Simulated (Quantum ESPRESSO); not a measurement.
### Core-hole calculation of the O K edge in Sr2YTaO6 (I4/m)

The structure is tetragonal, space group I4/m (No. 87). Conventional cell: a = 5.789 Å, b = 5.789 Å, c = 8.397 Å, α = 90.00°, β = 90.00°, γ = 90.00°. Nearest to Ta lie 6 O at 1.99 Å. Nearest to Y lie 6 O at 2.21 to 2.23 Å. Sr has 12 O at 2.61 to 3.30 Å nearest. Nearest to O lie 1 Ta at 1.99 Å and 1 Y at 2.23 Å and 4 Sr at 2.61 to 3.30 Å. Nearest to O lie 1 Ta at 1.99 Å and 1 Y at 2.21 Å and 4 Sr at 2.90 Å. Farther neighbours and most contacts between anions are not listed.

```
Ta Y Sr O
1.0
    -2.89470    2.89470    4.19861
     2.89470   -2.89470    4.19861
     2.89470    2.89470   -4.19861
Ta Y Sr O
1 1 2 6
Cartesian
  0.0000 0.0000 4.1986
  0.0000 0.0000 0.0000
  2.8947 0.0000 2.0993
  0.0000 2.8947 2.0993
  1.7148 1.0039 4.1986
  1.1799 1.8908 0.0000
  -1.0039 1.7148 4.1986
  3.8986 1.1799 0.0000
  0.0000 0.0000 2.2104
  0.0000 0.0000 6.1868
```

```
method                                          : X-ray absorption near-edge structure, plane-wave PAW PBEsol, one-electron final states by a Lanczos continued fraction (and 2 further levels or steps)
program                                         : Quantum ESPRESSO 7.5
settings of one run                             : absorber element O, edge K, core hole FCH, operator dipole, 5×5×5 k-mesh, broadening Lorentzian half width 0.4 eV, core width tabulated 0.1559 eV, cutoff 50 Ry, hole distance 5.789 Å
notes                                           : With each curve scaled to its own mean, the area from −2 to 6 eV with the hole is 7.9 against 7.0, and the centre of weight from −1 to 20 eV moves by -0.4 eV (first and strongest maxima below 20 eV: 1.3 eV (1.18), 5.7 eV (1.50), 8.7 eV (1.44) and 11.0 eV (1.72) without the hole, 0.9 eV (1.43), 5.7 eV (1.92), 7.0 eV (1.44) and 7.8 eV (1.50) with it); the shape changes all the same, by 19 % r.m.s. The holes are only 5.8 Å apart, so the shape is probably not converged with cell size; no larger cell was run here. The structure is a computed Materials Project entry and may be a hypothetical form.
absorber and edge                               : O K, atom 5 of the ground-state input (counted from 1)
surroundings                                    : 1 Ta at 1.99 Å and 1 Y at 2.23 Å (bent, 152°, site symmetry m)
highest intensity below 16 eV                   : 5.7 eV above the zero, height 1.92
photon energy of the zero, with the added terms : 528.1 eV (raw 537.0 eV; PBEsol puts this hole about 2 eV below PBE, itself good to a few eV)
```

The O K edge of atom 5, with 1 Ta at 1.99 Å and 1 Y at 2.23 Å (bent, 152°, site symmetry m), has its highest intensity of the first 16 eV at 5.7 eV above the zero, near 534 eV in photon energy (PBEsol puts this hole about 2 eV below PBE, itself good to a few eV), 1.9 times the mean level of the first 20 eV (Lorentzian half width 0.4 eV). The O K spectra of the 2 sites differ in shape by up to 20 % r.m.s. after the best shift, and their zeros spread over 0.18 eV.

Measured cost of this study's runs, whether or not they are used above (PBEsol, Sr2YTaO6, 10 atoms), on shared hosts:

| program | run | k-mesh | cutoff | core hole | hardware | runs | wall time |
| --- | --- | --- | --- | --- | --- | --- | --- |
| Quantum ESPRESSO's pw.x | SCF | 7×7×7 | 50 Ry | – | 4 MPI ranks of Intel Xeon 6975P-C (Granite Rapids) | 1 | 4.1 min |
| Quantum ESPRESSO's xspectra.x | absorption spectrum | 6×6×6 | 50 Ry | – | 4 MPI ranks of Intel Xeon 6975P-C (Granite Rapids) | 2 | 3 to 4.9 min each |
| Quantum ESPRESSO's xspectra.x | a stored spectrum broadened anew | 6×6×6 | 50 Ry | – | 1 thread of Intel Xeon 6975P-C (Granite Rapids) | 2 | 5.6 to 8.7 s each |
| Quantum ESPRESSO's pw.x | SCF | 4×4×4 | 50 Ry | – | 4 MPI ranks of Intel Xeon 6975P-C (Granite Rapids) | 1 | 38 s |
| Quantum ESPRESSO's ld1.x | pseudopotential | – | – | FCH | 1 thread of Intel Xeon 6975P-C (Granite Rapids) | 1 | 0.78 s |
| Quantum ESPRESSO's pw.x | SCF | 4×4×4 | 50 Ry | FCH | 4 MPI ranks of Intel Xeon 6975P-C (Granite Rapids) | 2 | 35 to 41 s each |
| Quantum ESPRESSO's xspectra.x | absorption spectrum | 5×5×5 | 50 Ry | FCH | 4 MPI ranks of Intel Xeon 6975P-C (Granite Rapids) | 2 | 1.7 to 2.6 min each |
| Quantum ESPRESSO's xspectra.x | a stored spectrum broadened anew | 5×5×5 | 50 Ry | FCH | 1 thread of Intel Xeon 6975P-C (Granite Rapids) | 2 | 3.6 to 5.6 s each |
| Quantum ESPRESSO's xspectra.x | absorption spectrum (altered settings) | 4×4×4 | 50 Ry | FCH | 4 MPI ranks of Intel Xeon 6975P-C (Granite Rapids) | 1 | 31 s |
| Quantum ESPRESSO's pw.x | SCF | 4×4×4 | 75 Ry | – | 4 MPI ranks of Intel Xeon 6975P-C (Granite Rapids) | 1 | 1.9 min |
| Quantum ESPRESSO's pw.x | SCF | 4×4×4 | 75 Ry | FCH | 4 MPI ranks of Intel Xeon 6975P-C (Granite Rapids) | 1 | 1.7 min |
| Quantum ESPRESSO's xspectra.x | absorption spectrum | 5×5×5 | 75 Ry | FCH | 4 MPI ranks of Intel Xeon 6975P-C (Granite Rapids) | 1 | 6.6 min |

Each time is that of one step. Some steps read the files of earlier runs, which need not all be listed here.

[Logs are printed without paths, hosts, clocks, repeated set-up lines and the standing remarks that a program may print on its own settings, such as how far it seeks lower states.]

[Hosts, paths, dates, database ids (printed as entryN), source tags and the programs' standing remarks are cut or masked in the printed files.]

[Lists of maxima count a maximum above −3 eV only where it reaches 4 % of the highest in the window and stands out from its surroundings by 2 % of it (1.5 % where it reaches 55 %); shoulders and weaker maxima are passed over, and of the rest the first, up to two pre-edge ones and the few strongest are named.]
